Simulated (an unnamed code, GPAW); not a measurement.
## Optical response of a layer of PtS2 (model structure)

Aim: how much light one layer of PtS2 (model structure) absorbs, and at which energies. The cell was made here by substitution or stacking, whether or not such a phase is known. The cell is first relaxed with the unnamed code.

Method: DFT, revPBE, plane-wave PAW (GPAW data sets), scalar-relativistic, RPA, optical limit, in GPAW 26.7.0.

### 1. Starting point

The cell holds 3 atoms: 1 Pt and 2 S. Its edges and angles: a = 3.457 Å, b = 3.457 Å, c = 28.499 Å, α = 90.0°, β = 90.0°, γ = 120.0°. All Se replaced by S in a single layer of PtSe2. Vacuum lies along c. The height across the vacuum is the one that the program set for its solve, not the one typed.

### 2. Relaxation

The structure was built or cut out here, so it is relaxed before any spectrum is computed.

This step: DFT, revPBE, plane-wave PAW, default files, scalar-relativistic, relaxation (unnamed code).

input.yaml reads:

```yaml
crystal:
  lattice:
    - [3.4565851068, -2.9e-09, 0.0]
    - [-1.7282925509, 2.9934905142, 0.0]
    - [0.0, 0.0, 18.531]
  atoms:
    - { symbol: Pt, position: [0.3333333333, 0.6666666667, 0.5] }
    - { symbol: S, position: [0.0, 0.0, 0.5633871] }
    - { symbol: S, position: [0.6666666667, 0.3333333333, 0.4366129] }
  periodic: [true, true, false]
kpoints:
  mp_grid: { grid: [7, 7, 1] }
scf:
  occupations: { method: fermi_dirac, width: 0.05 }
hamiltonian:
  xc: revpbe
output:
  forces: true
  stress: true
relax:
  f_tol: 0.02
  max_steps: 50
  cell: {}
```

Started as:

```console
dft run input.yaml --threads 1 --pin off --max-ram 4096MiB --backend cpu --events-out ev --progress --plain --runs-dir out
```

Numbers of over 12 decimals in the logs are rounded to 6 here.

The program printed:

```text
Warning: crystal.periodic: the lattice vector that does not repeat stood 0.000° off the slab's normal, 18.531 Å along it as the deck builds it. The run solves the slab on a vector along the normal, 28.499 Å long, with every atom where it was (on the deck's vector they left 16.18 Å outside them, and the widest stretch free of ions among them is 1.17 Å). A fractional position that the run reports is one of the run's ce [...]
crystal.periodic: the lattice vector that does not repeat stood 0.000° off the slab's normal, 18.531 Å along it as the deck builds it. The run solves the slab on a vector along the normal, 28.499 Å long, with every atom where it was (on the deck's vector they left 16.18 Å outside them, and the widest stretch free of ions among them is 1.17 Å). A fractional position that the run reports is one of the run's cell, which [...]
Engine: dft, aarch64-unknown-linux-gnu
Pseudopotentials: kind: paw
Pseudopotential: Pt, paw, valence charge 18, recommended cutoff 420 eV (normal), Pt.paw
Pseudopotential: S, paw, valence charge 6, recommended cutoff 420 eV (normal), S.paw
Functional definition: revPBE
  parameter kappa = 1.245
  parameter beta = 0.066725
  exchange = pbe_x(kappa = kappa, mu = beta*pi^2/3)
  correlation = pbe_c(beta = beta)
Crystal: 3 atoms, lattice volume = 294.881 Å³
Basis set: ecut = 420 eV, 5753 PW (Γ), exchange–correlation on 48×48×384 points (8 copies of the dense FFT grid, shifted against one another)
Bands: 19, of which v1, the nominal top of the filled ones, is band 15 counted from 1 (14 counted from 0)
Symmetry: 12 space group operations
Space group: P-3m1 (ITA 164), of the structure as read, at distance tolerance 6.7e-5 Å
k-points: 8 of 49
Non-local potential: Pt, projectors of the file, l = 0: 3, l = 1: 2, l = 2: 2, l = 3: 1
Non-local potential: S, projectors of the file, l = 0: 2, l = 1: 2, l = 2: 2
PAW form: soft (Blöchl's): semilocal exchange-correlation on the pseudo side does not see the compensation charge
PAW frozen core: Pt, regenerated for the run's functional, and the local potential with it (the file was generated under x = pbe(κ = 0.804, μ = 0.219515), c = pbe(β = 0.066725))
PAW frozen core: S, regenerated for the run's functional, and the local potential with it (the file was generated under x = pbe(κ = 0.804, μ = 0.219515), c = pbe(β = 0.066725))
PAW one-centre angular grid: Pt, 590 points (default); XC on 64 Gauss nodes
PAW one-centre angular grid: S, 110 points (default); XC on 64 Gauss nodes
Initial density: superposition of atomic densities (neutral atoms: chi_scale 0, normalization atom), corrected by the library's trained network
Initial wavefunctions: pseudopotential atomic-orbital guess
Functional: x = revpbe(κ = 1.245, μ = 0.219515), c = pbe(β = 0.066725)
SCF iter   1: F=—  HF=-14342.723495 eV  |F-HF|=—  |Δ(HF+E_count)|=         —  Δρ=1.50e-3  dr2=7.65e-3  ethr=1.77e-3  ⟨swp⟩=13.2  Hψ=1418  notcnv=0
preconditioner: auto → none  [insulator: Δε(μ)=2.135 eV  Ē_g=9.956 eV  σ=0.050 eV  W_gap=1.00  n_scr=16 (ndim 8)  ℏωp=10.1 eV  f_vac=0.784  D(μ)=0.00/eV (n_scr^D=0)  ε∞_Penn≈2.0]
SCF iter   2: F=—  HF=-14342.722421 eV  |F-HF|=—  |Δ(HF+E_count)|=   1.07e-3  Δρ=9.78e-4  dr2=3.23e-3  ethr=2.55e-5  ⟨swp⟩=3.6  Hψ=463  notcnv=0
SCF iter   3: F=—  HF=-14342.722650 eV  |F-HF|=—  |Δ(HF+E_count)|=   2.29e-4  Δρ=6.14e-4  dr2=1.76e-3  ethr=1.08e-5  ⟨swp⟩=3.4  Hψ=353  notcnv=0
SCF iter   4: F=—  HF=-14342.722567 eV  |F-HF|=—  |Δ(HF+E_count)|=   8.25e-5  Δρ=1.66e-4  dr2=4.31e-5  ethr=5.87e-6  ⟨swp⟩=2.5  Hψ=253  notcnv=0
SCF iter   5: F=—  HF=-14342.722653 eV  |F-HF|=—  |Δ(HF+E_count)|=   8.54e-5  Δρ=4.90e-5  dr2=2.68e-6  ethr=1.44e-7  ⟨swp⟩=3.6  Hψ=367  notcnv=0
SCF iter   6: F=—  HF=-14342.722660 eV  |F-HF|=—  |Δ(HF+E_count)|=   7.23e-6  Δρ=8.00e-6  dr2=2.67e-7  ethr=8.93e-9  ⟨swp⟩=3.2  Hψ=330  notcnv=0
SCF iter   7: F=-14342.722660 eV  HF=-14342.722660 eV  |F-HF|=1.95e-9  |Δ(HF+E_count)|=   3.01e-8  Δρ=2.81e-6  dr2=1.65e-8  ethr=3.33e-10  ⟨swp⟩=7.4  Hψ=794  notcnv=0
SCF 1 converged in 7 iterations: F = -14342.722660 eV  dr2 = 1.65e-8
  greatest PAW one-centre occupation: 1.000 electrons in one spin orbital (limit 2), on the Pt atom at site 0 (counted from 0), in its partial waves of l = 0
relax step   1: F+E_penalty+E_count = -14342.72265983 eV  Δ(F+E_penalty+E_count) = +0.000e0 eV  max|allowed force component| = 1.957e0 eV/Å  Δτ_max = 0.0000 Å  P = +11.216 N/m  Ω = 294.881 Å³  fix = [c, alpha, beta]  reactions: c +0.000 N/m  (7 SCF iters, dr2 threshold 1.00e-7 eV, accepted)
Crystal: 3 atoms, lattice volume = 313.133 Å³
Basis set: ecut = 420 eV, 6029 PW (Γ), exchange–correlation on 48×48×384 points (8 copies of the dense FFT grid, shifted against one another)
Initial density: handed on by an earlier stage of this run
Initial wavefunctions: those handed on with the density
iter 1 solved again at ethr=3.28e-4 eV; its pass at ethr=3.10e-3 eV (dr2=9.85e-2 eV) is discarded
SCF iter   1: F=—  HF=-14343.099096 eV  |F-HF|=—  |Δ(HF+E_count)|=         —  Δρ=4.78e-3  dr2=9.77e-2  ethr=3.28e-4  ⟨swp⟩=2.1  Hψ=1326  notcnv=0
preconditioner: auto → none  [insulator: Δε(μ)=1.909 eV  Ē_g=9.213 eV  σ=0.050 eV  W_gap=1.00  n_scr=16 (ndim 8)  ℏωp=9.8 eV  f_vac=0.781  D(μ)=0.00/eV (n_scr^D=0)  ε∞_Penn≈2.1]
SCF iter   2: F=—  HF=-14343.111151 eV  |F-HF|=—  |Δ(HF+E_count)|=   1.21e-2  Δρ=5.42e-3  dr2=1.71e-1  ethr=3.26e-4  ⟨swp⟩=3.4  Hψ=326  notcnv=0
SCF iter   3: F=—  HF=-14343.081334 eV  |F-HF|=—  |Δ(HF+E_count)|=   2.98e-2  Δρ=1.52e-3  dr2=3.82e-3  ethr=3.26e-4  ⟨swp⟩=3.1  Hψ=330  notcnv=0
SCF iter   4: F=—  HF=-14343.081709 eV  |F-HF|=—  |Δ(HF+E_count)|=   3.75e-4  Δρ=3.85e-4  dr2=3.10e-4  ethr=1.27e-5  ⟨swp⟩=3.6  Hψ=375  notcnv=0
SCF iter   5: F=—  HF=-14343.081757 eV  |F-HF|=—  |Δ(HF+E_count)|=   4.88e-5  Δρ=1.10e-4  dr2=2.71e-5  ethr=1.03e-6  ⟨swp⟩=3.1  Hψ=305  notcnv=0
SCF iter   6: F=—  HF=-14343.081932 eV  |F-HF|=—  |Δ(HF+E_count)|=   1.74e-4  Δρ=2.67e-5  dr2=1.18e-6  ethr=9.02e-8  ⟨swp⟩=2.6  Hψ=307  notcnv=0
SCF iter   7: F=-14343.081932 eV  HF=-14343.081932 eV  |F-HF|=1.87e-10  |Δ(HF+E_count)|=   2.23e-7  Δρ=7.88e-6  dr2=1.22e-7  ethr=1.00e-9  ⟨swp⟩=7.6  Hψ=822  notcnv=0
SCF 2 converged in 7 iterations: F = -14343.081932 eV  dr2 = 1.22e-7
relax step   2: F+E_penalty+E_count = -14343.08193204 eV  Δ(F+E_penalty+E_count) = -3.593e-1 eV  max|allowed force component| = 6.919e-2 eV/Å  Δτ_max = 0.0782 Å  P = +0.796 N/m  Ω = 313.133 Å³  energy of the carried Pulay correction = -7.868e-4 eV  fix = [c, alpha, beta]  reactions: c +0.000 N/m  (7 SCF iters, dr2 threshold 3.00e-7 eV, accepted)
Crystal: 3 atoms, lattice volume = 318.690 Å³
Basis set: ecut = 420 eV, 6095 PW (Γ), exchange–correlation on 48×48×384 points (8 copies of the dense FFT grid, shifted against one another)
iter 1 solved again at ethr=9.24e-6 eV; its pass at ethr=3.10e-3 eV (dr2=2.77e-3 eV) is discarded
SCF iter   1: F=—  HF=-14343.088343 eV  |F-HF|=—  |Δ(HF+E_count)|=         —  Δρ=1.24e-3  dr2=2.93e-3  ethr=9.24e-6  ⟨swp⟩=3.2  Hψ=1251  notcnv=0
preconditioner: auto → none  [insulator: Δε(μ)=1.896 eV  Ē_g=9.178 eV  σ=0.050 eV  W_gap=1.00  n_scr=16 (ndim 8)  ℏωp=9.8 eV  f_vac=0.784  D(μ)=0.00/eV (n_scr^D=0)  ε∞_Penn≈2.1]
SCF iter   2: F=—  HF=-14343.088494 eV  |F-HF|=—  |Δ(HF+E_count)|=   1.52e-4  Δρ=8.49e-4  dr2=3.18e-3  ethr=9.24e-6  ⟨swp⟩=2.2  Hψ=260  notcnv=0
SCF iter   3: F=—  HF=-14343.087995 eV  |F-HF|=—  |Δ(HF+E_count)|=   4.99e-4  Δρ=4.80e-4  dr2=5.03e-4  ethr=9.24e-6  ⟨swp⟩=3.0  Hψ=273  notcnv=0
SCF iter   4: F=—  HF=-14343.087952 eV  |F-HF|=—  |Δ(HF+E_count)|=   4.25e-5  Δρ=1.58e-4  dr2=4.21e-5  ethr=1.68e-6  ⟨swp⟩=2.5  Hψ=265  notcnv=0
SCF iter   5: F=—  HF=-14343.088123 eV  |F-HF|=—  |Δ(HF+E_count)|=   1.71e-4  Δρ=3.45e-5  dr2=1.67e-6  ethr=1.40e-7  ⟨swp⟩=3.2  Hψ=319  notcnv=0
SCF iter   6: F=—  HF=-14343.088124 eV  |F-HF|=—  |Δ(HF+E_count)|=   6.65e-7  Δρ=8.37e-6  dr2=5.07e-7  ethr=1.00e-9  ⟨swp⟩=7.6  Hψ=807  notcnv=0
SCF iter   7: F=-14343.088123 eV  HF=-14343.088124 eV  |F-HF|=2.79e-8  |Δ(HF+E_count)|=   9.29e-8  Δρ=2.23e-6  dr2=3.31e-8  ethr=1.00e-9  ⟨swp⟩=5.0  Hψ=555  notcnv=0
SCF 3 converged in 7 iterations: F = -14343.088123 eV  dr2 = 3.31e-8
relax step   3: F+E_penalty+E_count = -14343.08812347 eV  Δ(F+E_penalty+E_count) = -6.191e-3 eV  max|allowed force component| = 2.441e-2 eV/Å  Δτ_max = 0.0249 Å  P = +0.082 N/m  Ω = 318.690 Å³  energy of the carried Pulay correction = -1.017e-3 eV  fix = [c, alpha, beta]  reactions: c +0.000 N/m  (7 SCF iters, dr2 threshold 3.00e-7 eV, accepted)
[...]
relax step   4: F+E_penalty+E_count = -14343.08817016 eV  Δ(F+E_penalty+E_count) = -4.669e-5 eV  max|allowed force component| = 4.367e-3 eV/Å  Δτ_max = 0.0015 Å  P = +0.018 N/m  Ω = 318.738 Å³  energy of the carried Pulay correction = -1.019e-3 eV  fix = [c, alpha, beta]  reactions: c +0.000 N/m  (5 SCF iters, dr2 threshold 3.72e-8 eV, accepted)
Basis set: ecut = 420 eV, 6095 PW (Γ), exchange–correlation on 50×50×384 points (8 copies of the dense FFT grid, shifted against one another)
Initial wavefunctions: pseudopotential atomic-orbital guess (no wavefunctions were taken with the density)
iter 1 solved again at ethr=4.51e-7 eV; its pass at ethr=3.10e-3 eV (dr2=1.35e-4 eV) is discarded
SCF iter   1: F=—  HF=-14343.088266 eV  |F-HF|=—  |Δ(HF+E_count)|=         —  Δρ=6.68e-5  dr2=1.61e-6  ethr=4.51e-7  ⟨swp⟩=5.2  Hψ=1945  notcnv=0
preconditioner: auto → none  [insulator: Δε(μ)=1.898 eV  Ē_g=9.165 eV  σ=0.050 eV  W_gap=1.00  n_scr=16 (ndim 8)  ℏωp=9.8 eV  f_vac=0.784  D(μ)=0.00/eV (n_scr^D=0)  ε∞_Penn≈2.1]
SCF iter   2: F=—  HF=-14343.088848 eV  |F-HF|=—  |Δ(HF+E_count)|=   5.82e-4  Δρ=3.15e-5  dr2=3.22e-7  ethr=5.37e-9  ⟨swp⟩=3.4  Hψ=375  notcnv=0
SCF iter   3: F=—  HF=-14343.089050 eV  |F-HF|=—  |Δ(HF+E_count)|=   2.02e-4  Δρ=8.14e-6  dr2=3.62e-7  ethr=1.07e-9  ⟨swp⟩=3.6  Hψ=369  notcnv=0
SCF iter   4: F=—  HF=-14343.089052 eV  |F-HF|=—  |Δ(HF+E_count)|=   1.85e-6  Δρ=3.16e-6  dr2=1.00e-8  ethr=1.07e-9  ⟨swp⟩=2.8  Hψ=262  notcnv=0
SCF iter   5: F=—  HF=-14343.089058 eV  |F-HF|=—  |Δ(HF+E_count)|=   5.87e-6  Δρ=1.11e-6  dr2=1.42e-9  ethr=3.34e-11  ⟨swp⟩=3.2  Hψ=330  notcnv=0
SCF iter   6: F=—  HF=-14343.089059 eV  |F-HF|=—  |Δ(HF+E_count)|=   1.03e-6  Δρ=1.72e-7  dr2=6.01e-11  ethr=4.74e-12  ⟨swp⟩=4.0  Hψ=360  notcnv=0
SCF iter   7: F=-14343.089059 eV  HF=-14343.089059 eV  |F-HF|=6.35e-9  |Δ(HF+E_count)|=   5.49e-8  Δρ=5.93e-8  dr2=6.51e-12  ethr=1.00e-12  ⟨swp⟩=10.0  Hψ=1031  notcnv=0
SCF 5 converged in 7 iterations: F = -14343.089059 eV  dr2 = 6.51e-12
relax step   5: F+E_penalty+E_count = -14343.08905889 eV  Δ(F+E_penalty+E_count) = -8.887e-4 eV  max|allowed force component| = 3.897e-3 eV/Å  Δτ_max = 0.0000 Å  P = +0.018 N/m  Ω = 318.738 Å³  fix = [c, alpha, beta]  reactions: c +0.000 N/m  stress off target by 1.81e-2 N/m on what of the cell is left free  SCF on the basis re-selected at this cell (its energy is not comparable with the rows above)  (7 SCF iters)
basis re-selected at this cell: Δ(F+E_penalty+E_count) = -8.887e-4 eV, ΔP = +0.000 N/m vs the last step (what re-selecting the basis moved, of the pressure what is left beyond the Pulay correction that the steps carried, after the strain that the cell walked since its last selection, with what the two solves' SCF thresholds leave and, on support functions, any second-order correction that the steps lacked; it is no measure of the basis error at this ecutwfc). The dense FFT grid was sized anew with the basis: this SCF ran on 25×25×192 points, the steps before it on 24×24×192, so part of this shift can come from that change (see relax.cell in the input reference). [rest of the remark cut]
SCF converged after 7 iterations
Free energy (F): -14343.089059 eV
Harris-Foulkes:  -14343.089059 eV  (|F-HF|=6.35e-9)
Internal energy: -14343.089059 eV  (E = F + TS)
E sigma→0 (E₀):  -14343.089059 eV
Fermi energy:    -5.339820 eV
--- Per-component energies (eV) ---
  E_band       = -803.123536
  E_kinetic    = 847.646837
  E_local      = -46586.488256  (includes V_loc(G=0)·N_el)
  E_nonlocal   = 253.925014
  E_hartree    = 22727.117237
  E_xc         = -455.462086
  E_vxc        = -476.113767  (∫ρ·V_xc dr)
  E_paw        = -10668.002508  (= ΣΔE_a)
  E_vpaw       = -296.328188  (= ΣTr[D̂ρ^β])
  E_aug_tail   = 0.000197  (compensation charges beyond the density's cutoff)
  E_ewald      = 19538.256547
  E_core_change = -0.082042  (= ΣΔE_core)
  E_smearing   = -0.000000  (= −TS)
  E_closure    = 0.000000  (closes the sum)
  Σ components = -14343.089059   (vs F -14343.089059, Δ=0.00e0)
--- Forces (eV/Å), atoms counted from 1 ---
  atom   1  Pt    -0.00000000     0.00000000     0.00000000
  atom   2  S     -0.00000000     0.00000000     0.00389682
  atom   3  S      0.00000000    -0.00000000    -0.00389682
  max |Σ_I F_I| component: 4.63e-18 eV/Å
--- 2D stress c σ (N/m, compression-positive) ---
        0.018094       0.000000      -0.000000
        0.000000       0.018094      -0.000000
       -0.000000      -0.000000       0.000000
  P = ½ c Tr σ = 0.0181 N/m
--- Relaxed structure (4 steps of the walk, 4 accepted, 1 SCFs on fresh bases) ---
  F+E_penalty+E_count = -14343.08905889 eV   max|allowed force component| = 3.897e-3 eV/Å   (the final SCF, on the basis selected at the relaxed cell)
  cell:  # Å, volume = 318.7384 Å³
    - [3.593692, -3.008142351788467e-9, 0]
    - [-1.796846, 3.112228, 0]
    - [0, 0, 28.4985054004]
  atoms:
    - { symbol: Pt, position: [0.333333, 0.666667, 0.325122] }
    - { symbol: S, position: [9.267669440319698e-19, 6.784404900703065e-19, 0.368265] }
    - { symbol: S, position: [0.666667, 0.333333, 0.281980] }
```

Elapsed: 13 s, on 1 thread of Arm Neoverse V2, shared host; peak memory 0.45 GiB.

With the open boundary the program solves in a cell lengthened to 28.5 Å along the normal; volumes below are of that cell.

The steps of the relaxation:

| step | energy less that of the first step (eV) | largest force component (eV/Å) | volume (Å³) |
| --- | --- | --- | --- |
| 1 | 0.0000 | 1.9572 | 294.88 |
| 2 | -0.3593 | 0.0692 | 313.13 |
| 3 | -0.3655 | 0.0244 | 318.69 |
| 4 | -0.3655 | 0.0044 | 318.74 |
| 5* | -0.3664 | 0.0039 | 318.74 |

Relaxation steps marked * repeat the geometry before them on a plane-wave basis chosen anew for their cell, so energy and pressure can jump there.

Forces are held to the 12 operations that the run works with; a distortion that breaks them can't arise in this run.

| cell as run | before | after | change |
| --- | --- | --- | --- |
| a (Å) | 3.457 | 3.594 | +4.0 % |
| b (Å) | 3.457 | 3.594 | +4.0 % |

The atoms that moved most (Å, along periodic axes as changes of fractional coordinates times the final cell, across vacuum about the mean position):

| atom | dx | dy | dz | length |
| --- | --- | --- | --- | --- |
| S2 | 0.000 | 0.000 | 0.055 | 0.055 |
| S3 | 0.000 | 0.000 | -0.055 | 0.055 |

Final coordinates:

```xyz
3
Lattice="3.5937 0.0000 0.0000 -1.7968 3.1122 0.0000 0.0000 0.0000 28.4985" Properties=species:S:1:pos:R:3
Pt    0.0000    2.0748    9.2655
S     0.0000    0.0000   10.4950
S     1.7968    1.0374    8.0360
```

The relaxation ends with a largest force component of 0.0039 eV/Å.

(Part 1 of 2 ends here.)

[Machine, clock and banner lines and Python warnings are left out of the logs.]

[Logs are printed without paths, hosts, clocks, repeated set-up lines and the standing remarks that a program may print on its own settings, such as how far it seeks lower states.]

[Hosts, paths, dates, database ids (printed as entryN), source tags and the programs' standing remarks are cut or masked in the printed files.]
